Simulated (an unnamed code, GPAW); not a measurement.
# WS2 sheet: optical absorption, part 2 of 2

Aim: how much light one layer of WS2 absorbs, and at which energies. The cell is first relaxed with the unnamed code.

GPAW 26.7.0; DFT, RPBE, plane-wave PAW (GPAW data sets), scalar-relativistic, RPA, optical limit.

So far: The starting structure; Relaxation.

## 3. Ground state

The self-consistent density comes first; it also tells whether there is a gap, which decides the occupations and the need for a Drude term.

This step: DFT, RPBE, plane-wave PAW (GPAW data sets), scalar-relativistic, ground state (GPAW 26.7.0).

The cell differs from the one that the last finished run ended in (c 30.050 → 19.125 Å).

The input, gs.py:

```python
from ase import Atoms
from ase.dft.bandgap import bandgap
from gpaw import GPAW, PW, FermiDirac

atoms = Atoms(['W', 'S', 'S'],
              cell=[[3.20960895, 0.00000000, 0.00000000],
                    [-1.60480448, 2.77960289, 0.00000000],
                    [0.00000000, 0.00000000, 19.12500000]],
              scaled_positions=[[0.00000000, 0.00000000, 0.50000000],
                                [0.33333333, 0.66666667, 0.41774783],
                                [0.33333333, 0.66666667, 0.58225217]],
              pbc=[True, True, False])
atoms.calc = GPAW(mode=PW(450), xc='RPBE', kpts={'size': (8, 8, 1), 'gamma': True},
                  occupations=FermiDirac(0.05), maxiter=150, txt='gs.txt')
print('energy (eV)', atoms.get_potential_energy())
print('Fermi level (eV)', atoms.calc.get_fermi_level())
print('valence electrons', atoms.calc.get_number_of_electrons())
print('gap (eV)', bandgap(atoms.calc, output=None)[0])
print('direct gap (eV)', bandgap(atoms.calc, direct=True, output=None)[0])
atoms.calc.write('gs.gpw')
```

Run with:

```bash
$ OMP_NUM_THREADS=1 python gs.py
```

Numbers of over 12 decimals in the logs are rounded to 6 here.

Output:

```text
__  _  _
 | _ |_)|_||  |
 |__||  | ||/\| - 26.7.0

Versions:
  Python: 3.12.14
  ASE:    3.29.0
  Numpy:  2.5.5
  Scipy:  1.18.1
  Libxc:  7.0.0

Input parameters:
  mode=PW(ecut=450.000000),
  kpts=MonkhorstPack(size=(8, 8, 1), gamma=True),
  maxiter=150,
  occupations=Occupations(name='fermi-dirac', width=0.05, fixmagmom=False),
  xc=XC(name='RPBE')

Diagonalizing LCAO Hamiltonian
Converting LCAO to pw mode

         S

       W
         S

Atoms  # Å, Bohr magnetons
|   | symbol |         x |        y |         z |    initial magnetic moments |
| 0 |      W |  0.000000 | 0.000000 |  9.562500 | ( 0.0000,  0.0000,  0.0000) |
| 1 |      S | -0.000000 | 1.853069 |  7.989427 | ( 0.0000,  0.0000,  0.0000) |
| 2 |      S | -0.000000 | 1.853069 | 11.135573 | ( 0.0000,  0.0000,  0.0000) |

Unit cell  # Å
| periodic |         x |        y |         z |   lengths |     angles |
|      yes |  3.209609 | 0.000000 |  0.000000 |  3.209609 |  90.000000 |
|      yes | -1.604804 | 2.779603 |  0.000000 |  3.209609 |  90.000000 |
|       no |  0.000000 | 0.000000 | 19.125000 | 19.125000 | 120.000000 |

Number of symmetries: 4
Symmetry operations  # r_c * U_cc + t_c -> r_c
|   | kind |            matrix            |
| 0 |  σ   |  1, 1, 0,  0,-1, 0,  0, 0, 1 |
| 1 |  C2  |  1, 1, 0,  0,-1, 0,  0, 0,-1 |
| 2 |  E   |  1, 0, 0,  0, 1, 0,  0, 0, 1 |
| 3 |  σ   |  1, 0, 0,  0, 1, 0,  0, 0,-1 |

BZ-sampling:
  Number of BZ points: 64
  Number of IBZ points: 21

  Monkhorst-Pack size: [8, 8, 1]
  Monkhorst-Pack shift: [0.0625, 0.0625, 0.0]

K-points  # in reciprocal-cell coordinates
|     |                                coordinates |     weight |
|   0 | (  0.00000000,   0.00000000,   0.00000000) | 0.01562500 |
|   1 | (  0.12500000,  -0.25000000,   0.00000000) | 0.03125000 |
|   2 | (  0.12500000,  -0.12500000,   0.00000000) | 0.06250000 |
|   3 | (  0.12500000,   0.00000000,   0.00000000) | 0.03125000 |
|   4 | (  0.25000000,  -0.37500000,   0.00000000) | 0.06250000 |
|   5 | (  0.25000000,  -0.25000000,   0.00000000) | 0.06250000 |
|   6 | (  0.25000000,  -0.12500000,   0.00000000) | 0.06250000 |
|   7 | (  0.25000000,   0.00000000,   0.00000000) | 0.03125000 |
|   8 | (  0.25000000,   0.50000000,   0.00000000) | 0.03125000 |
|   9 | (  0.37500000,  -0.37500000,   0.00000000) | 0.06250000 |
| ... |                                            |            |
|  20 | (  0.50000000,   0.50000000,   0.00000000) | 0.03125000 |

Plane wave coefficients: 3749
Cutoff: 450.000000 eV

Spin-components: 1 (collinear spins)
Bands:           20
Projectors:      16
Spin-degeneracy: 2
Datatype:        complex128

Parallelization:
  kpt:    1
  domain: 1
  band:   1

Density:
  Valence electrons: 26.0
  Components: 1
  Grid points: [16 16 96]
  Charge: 0.0  # |e|

Potential:
  Grid points: [16 16 96]

species:
  W:
    name:    Tungsten
    id:
    Z:       74.0
    valence: 14
    core:    60
    charge:  0.0  # [|e|]
    compensation charges:
      type: gauss
      rc: 0.40  # [Å]
      lmax: 2
    cutoffs:
      filter: 2.36  # [Å]
      core: 3.02  # [Å]
    projectors
    | kind |    occ | energy [eV] | rcut [Å] |
    |   5s |  2.000 |     -78.791 |    1.344 |
    |   6s |  2.000 |      -5.630 |    1.344 |
    |   5p |  6.000 |     -43.201 |    1.355 |
    |   6p |  0.000 |      -1.361 |    1.355 |
    |   5d |  4.000 |      -4.443 |    1.228 |
    |    d |        |      22.768 |    1.228 |

    Using partial waves for W as LCAO basis

  S:
    name:    Sulfur
    id:
    Z:       16.0
    valence: 6
    core:    10
    charge:  0.0  # [|e|]
    compensation charges:
      type: gauss
      rc: 0.24  # [Å]
      lmax: 2
    cutoffs:
      filter: 1.77  # [Å]
      core: 1.66  # [Å]
    projectors
    | kind |    occ | energy [eV] | rcut [Å] |
    |   3s |  2.000 |     -17.247 |    0.974 |
    |   3p |  4.000 |      -6.991 |    0.979 |
    |    s |        |       9.964 |    0.974 |
    |    p |        |      20.220 |    0.979 |
    |    d |        |       0.000 |    0.900 |

    Using partial waves for S as LCAO basis

Reference energy: -460507.702755  # eV

eigensolver:
  PPCG
  Converge bands: occupied
  niter=2

density mixing:
  MSR1-Mixer
  Pratt-step length: 0.05
  Maximum mixing coefficient: 0.75
  Old densities: 10
  SVD Regularization: 0.005
  Good broyden scale: 1.0
  Trust region scale: 1.0
  Backstep threshold: 4.0
  History deletion threshold: 6.0
  Fourier metric: weight=20.0, sigma=0.015

occupation numbers:
  Fermi-Dirac:
    width: 0.0500  # eV

poisson solver:
  ecut: 3600.000000  # eV

xc functional:
  name: RPBE with 2 nearest neighbor stencil

convergence criteria:
- Maximum [total energy] change in last 3 cyles: 0.0005 eV / valence electron
- Maximum integral of absolute [dens]ity change: 0.0001 electrons / valence electron
- Maximum integral of absolute [eigenst]ate change: 4e-08 eV^2 / valence electron
maximum number of iterations: 150

SCF iterations
|iter     |      energy | eigst |  dens |
|iter:   1||  -21.390510 | +0.16 |       |
|iter:   2||  -21.342858 | -1.38 | -1.16 |
|iter:   3||  -21.116707 | -1.37 | -1.21 |
|iter:   4||  -21.067963 | -1.83 | -1.55 |
|iter:   5||  -21.060294 | -2.67 | -1.82 |
|iter:   6||  -21.060285c| -3.34 | -2.12 |
|iter:   7||  -21.060325c| -4.25 | -3.02 |
|iter:   8||  -21.060330c| -4.91 | -3.65 |
|iter:   9||  -21.060331c| -5.43 | -4.31c|
|iter:  10||  -21.060331c| -5.85 | -4.91c|
|iter:  11||  -21.060331c| -6.27 | -5.36c|
|iter:  12||  -21.060331c| -6.63 | -6.06c|
|iter:  13||  -21.060331c| -7.05 | -6.37c|
|iter:  14||  -21.060331c| -7.38 | -6.75c|
|iter:  15||  -21.060331c| -7.71c| -7.09c|

Converged in 15 steps
Energy contributions relative to reference atoms: (reference = -460507.702755)

Energy contributions:
  Kinetic:          11.909564
  Coulomb:         -14.923915
  Zero:              0.123144
  External:          0.000000
  Xc:              -18.169123
  Entropy:          -0.000000
  Spinorbit:         0.000000
  ----------------------------
  Free energy:     -21.060331
  Extrapolated:    -21.060331

dipole moment: (-9.381507, -8.365257, 0.000022)  # |e|*Ang

Fermi level: -0.313
Eigenvalues  # (at kpt = [0.000, 0.000, 0.000])
| band index |      eig [eV] | occ [0-2] |
|          0 |       -75.208 |     2.000 |
|        ... |               |           |
|          5 |       -14.347 |     2.000 |
|          6 |        -7.506 |     2.000 |
|          7 |        -4.126 |     2.000 |
|          8 |        -4.126 |     2.000 |
|          9 |        -3.339 |     2.000 |
|         10 |        -2.922 |     2.000 |
|         11 |        -2.922 |     2.000 |
|         12 |        -1.292 |     2.000 |
|         13 |         1.512 |     0.000 |
|         14 |         1.512 |     0.000 |
|         15 |         1.657 |     0.000 |
|         16 |         1.657 |     0.000 |
|         17 |         3.537 |     0.000 |
|         18 |         3.955 |     0.000 |
|         19 |         4.168 |     0.000 |

Gap: 1.995 eV
Transition (v -> c):
  (s=0, k=0, n=12, [0.00, 0.00, 0.00]) -> (s=0, k=13, n=13, [0.38, 0.25, 0.00])
Direct/indirect transitions are different
Direct gap: 2.178 eV
Transition at: (s=0, k=13, n=12, [0.38, 0.25, 0.00])
vacuum-level: 4.351  # V

--- standard output ---
energy (eV) -21.060331
Fermi level (eV) -0.312837
valence electrons 26.0
gap (eV) 1.995116
direct gap (eV) 2.178359
```

Read-outs, printed or worked out from the files:

```
energy                 : -21.06 eV
Fermi energy           : -0.3128 eV
gap on the k-mesh      : 1.995 eV
direct gap on the mesh : 2.178 eV
electrons              : 26
```

There is a gap, 2.00 eV on this mesh (points off the mesh can give less), so no carriers' term is needed.

## 4. Bands for the response

The response needs many more empty bands than the density does.

This step: DFT, RPBE, plane-wave PAW (GPAW data sets), scalar-relativistic, bands at fixed density (GPAW 26.7.0).

The input, nscf.py:

```python
from ase.dft.bandgap import bandgap
from gpaw import GPAW, FermiDirac

calc = GPAW('gs.gpw').fixed_density(kpts={'size': (24, 24, 1), 'gamma': True}, nbands=52, convergence={'bands': 46},
                                    occupations=FermiDirac(0.001), txt='nscf.txt')
print('gap (eV)', bandgap(calc, output=None)[0])
print('direct gap (eV)', bandgap(calc, direct=True, output=None)[0])
print('top band over the Fermi level (eV)', min(calc.get_eigenvalues(kpt=k)[45] for k in range(len(calc.get_ibz_k_points()))) - calc.get_fermi_level())
calc.write('full.gpw', mode='all')
```

Run with:

```bash
$ OMP_NUM_THREADS=1 python nscf.py
```

Output:

```text
Diagonalizing LCAO Hamiltonian
Converting LCAO to pw mode
convergence criteria:
- Maximum integral of absolute [eigenst]ate change: 4e-08 eV^2 / valence electron
maximum number of iterations: 150

SCF iterations
|iter     |      energy | eigst |  dens |
|iter:   1||             | +3.38 |       |
|iter:   2||             | +2.00 |       |
|iter:   3||             | +1.04 |       |
|iter:   4||             | -0.05 |       |
|iter:   5||             | -1.08 |       |
|iter:   6||             | -1.99 |       |
|iter:   7||             | -2.81 |       |
|iter:   8||             | -3.55 |       |
|iter:   9||             | -4.16 |       |
|iter:  10||             | -4.72 |       |
|iter:  11||             | -5.13 |       |
|iter:  12||             | -5.47 |       |
|iter:  13||             | -5.74 |       |
|iter:  14||             | -6.07 |       |
|iter:  15||             | -6.38 |       |
|iter:  16||             | -6.72 |       |
|iter:  17||             | -7.07 |       |
|iter:  18||             | -7.39 |       |
|iter:  19||             | -7.67c|       |
SCF steps: 19
  __  _  _
 | _ |_)|_||  |
 |__||  | ||/\| - 26.7.0

Versions:
  Python: 3.12.14
  ASE:    3.29.0
  Numpy:  2.5.5
  Scipy:  1.18.1
  Libxc:  7.0.0

Input parameters:
  mode=PW(ecut=450.000000),
  convergence={'bands': 46},
  gpts=array([16, 16, 96]),
  kpts=MonkhorstPack(size=(24, 24, 1), gamma=True),
  maxiter=150,
  nbands=52,
  occupations=Occupations(name='fermi-dirac', width=0.001, fixmagmom=False),
  parallel={},
  xc=XC(name='RPBE')

--- standard output ---
gap (eV) 1.733824
direct gap (eV) 1.739588
top band over the Fermi level (eV) 17.223549
```

Numbers from this step:

* gap on the k-mesh: 1.734 eV
* direct gap on the mesh: 1.740 eV

## 5. Dielectric function, RPA

Local fields let the induced charge screen the field inside the cell, which as a rule lowers ε, most along directions where the density is uneven.

This step: DFT, RPBE, plane-wave PAW (GPAW data sets), scalar-relativistic, RPA, optical limit (GPAW 26.7.0).

The input, df.py:

```python
from gpaw.response.df import DielectricFunction

df = DielectricFunction('full.gpw', frequencies={'type': 'nonlinear', 'domega0': 0.03, 'omega2': 8},
                        ecut=50,
                        eta=0.15,
                        nbands=46,
                        truncation='2D',
                        txt='df.txt')
for direction in ['x', 'z']:
    df.get_polarizability(xc='RPA', direction=direction, filename=f'df_{direction}.csv')
```

Run with:

```bash
$ OMP_NUM_THREADS=1 python df.py
```

Output:

```text
Using integrator: PointIntegrator
NonLinearFrequencyDescriptor(from 0.000 to 98.221 eV, 539 points)
Nonperiodic BCs:  [False False  True]
Using integrator: PointIntegrator
NonLinearFrequencyDescriptor(from 0.000 to 98.221 eV, 539 points)
Nonperiodic BCs:  [False False  True]

Calculating chi0 body with:
    Ground state adapter containing:
    Number of spins: 1
    Number of kpoints: 576
    Number of irreducible kpoints: 157
    Number of completely occupied states: 13
    Number of partially occupied states: 13

    Linear response parametrization:
    q_c: [0.0, 0.0, 0.0]
    Number of frequency points: 539
    Planewave cutoff: 50.0
    Number of bands: 46
    Number of planewaves: 125
    Broadening (eta): 0.15

Integrating chi0 body.

Symmetries of q_c:
    Direct symmetries (Uq -> q): 4
    Indirect symmetries (TUq -> q): 4
In total 8 allowed symmetries.

157 groups of equivalent kpoints. 72.743056% reduction.

Integral kind: spectral function

Calculating chi0 optical extensions with:
    Ground state adapter containing:
    Number of spins: 1
    Number of kpoints: 576
    Number of irreducible kpoints: 157
    Number of completely occupied states: 13
    Number of partially occupied states: 13

    Linear response parametrization:
    Number of frequency points: 539
    Planewave cutoff: 50.0
    Number of bands: 46
    Number of planewaves: 125
    Broadening (eta): 0.15
Integrating chi0 head and wings.

Symmetries of q_c:
    Direct symmetries (Uq -> q): 4
    Indirect symmetries (TUq -> q): 4
In total 8 allowed symmetries.

157 groups of equivalent kpoints. 72.743056% reduction.

Integral kind: spectral function wings
```

Read-outs, printed or worked out from the files:

| Property | Result |
| --- | --- |
| static polarisability along x | 5.550 Å |
| strongest absorbance peak | 3.147 eV |
| peak absorbance | 15.76 % |

The absorbance of the free sheet, E ∥ x has structure finer than the step of the table below, so its rows give means over 0.5 eV, whole bins alone (the curve runs from 0 to 17.2 eV). Peaks (eV: height): 3.14: 15.8, 4.47: 15.0, 6.71: 14.0, 11.33: 11.0.

Values under the direct gap are tails of Lorentzian lines. Absorbance of the free sheet, E ∥ x against photon energy; means over each step:

```
photon energy (eV)  absorbance of the free sheet, E ∥ x (%)
               0.5                                   0.0256
               1.0                                    0.126
               1.5                                    0.659
               2.0                                     2.75
               2.5                                     6.02
               3.0                                     14.1
               3.5                                     13.5
               4.0                                     13.2
               4.5                                     14.4
               5.0                                     13.8
               5.5                                     12.8
               6.0                                     12.3
               6.5                                     12.9
               7.0                                     13.2
               7.5                                     10.6
               8.0                                     9.22
               8.5                                     9.42
               9.0                                     8.44
               9.5                                     9.05
              10.0                                     9.57
              10.5                                     8.88
              11.0                                     10.1
              11.5                                     9.91
              12.0                                     9.67
              12.5                                     8.69
              13.0                                     8.53
              13.5                                     7.56
              14.0                                     6.98
              14.5                                     6.78
              15.0                                     6.42
              15.5                                     5.73
              16.0                                     5.64
              16.5                                     4.67
```

Values under the direct gap are tails of Lorentzian lines. Table of Im polarisability per area by photon energy; read off at these points:

```
photon energy (eV)  E ∥ x (Å)  E ∥ z (Å)
              0.00          0          0
              0.50     0.0720     2.0e-4
              1.00      0.184     4.2e-4
              1.50      0.557     6.7e-4
              2.00       2.27     9.9e-4
              2.50       3.45    0.00162
              3.00       9.35    0.00380
              3.10       9.52    0.00412
              3.50       7.06    0.00774
              4.00       6.18     0.0117
              4.11       6.47     0.0116
              4.50       6.14     0.0114
              5.00       4.93     0.0199
              5.50       4.21     0.0414
              6.00       3.75     0.0326
              6.50       3.56     0.0356
              7.00       3.40     0.0476
              7.50       2.38     0.0548
              8.00       1.93     0.0681
              8.50       2.00     0.0805
              9.00       1.59     0.0678
              9.50       1.65     0.0792
             10.00       1.68     0.0859
             10.50       1.45     0.0699
             11.00       1.65     0.0718
             11.50       1.52      0.108
             12.00       1.49      0.112
             12.50       1.19      0.124
             13.00       1.12      0.120
             13.50      0.934      0.130
             14.00      0.843      0.144
             14.50      0.795      0.154
             15.00      0.728      0.149
             15.50      0.602      0.170
             16.00      0.598      0.182
             16.50      0.474      0.222
             16.64      0.436      0.238
             17.00      0.351      0.216
```

Re polarisability per area against photon energy:

```
photon energy (eV)  E ∥ x (Å)  E ∥ z (Å)
                 0       5.55      0.371
                 1       6.06      0.373
                 2       7.25      0.377
                 3       6.39      0.386
                 4       2.25      0.393
                 5     -0.572      0.412
                 6     -0.593      0.401
                 7      -1.21      0.422
                 8      -1.08      0.428
                 9     -0.779      0.425
                10     -0.777      0.430
                11     -0.564      0.459
                12     -0.880      0.463
                13     -0.976      0.470
                14     -0.906      0.491
                15     -0.880      0.523
                16     -0.854      0.558
                17     -0.697      0.562
```

## 6. Summary of results

- static polarisability along x: 5.55 Å
- strongest absorbance peak: 3.15 eV
- peak absorbance: 15.8 %

At this level (RPBE, RPA) the WS2 sheet has a static in-plane polarisability of 5.55 Å and absorbs 3.8 % of green light at normal incidence. In the base run the highest peak of the absorbance is 15.8 % of normally incident light, at 3.15 eV (E ∥ x, up to 17 eV). On the mesh the gap is 1.73 eV and the least direct gap 1.74 eV. Excitons and phonon-assisted transitions are missing; RPBE gaps are as a rule too small, which pulls the onset down and the polarisability up. Spin-orbit coupling is left out although heavy atoms are present. The sum runs over mesh points, so small or evenly spaced maxima can still be ripples of the mesh. The curves end at 17 eV, about where the summed bands run out. GPAW gives the polarisability directly, with the Coulomb interaction cut off across the sheet. In this version of GPAW the matrix elements of the optical limit are incomplete, which can lower ε − 1 by up to a tenth where first-row anions or d states rule, and shift it by more in d metals. Besides steps told in other documents, this task had 2 runs with a known fault of program or setting; those not told in a step above aren't shown.

[Machine, clock and banner lines and Python warnings are left out of the logs.]

[Logs are printed without paths, hosts, clocks, repeated set-up lines and the standing remarks that a program may print on its own settings, such as how far it seeks lower states.]

[Hosts, paths, dates, database ids (printed as entryN), source tags and the programs' standing remarks are cut or masked in the printed files.]
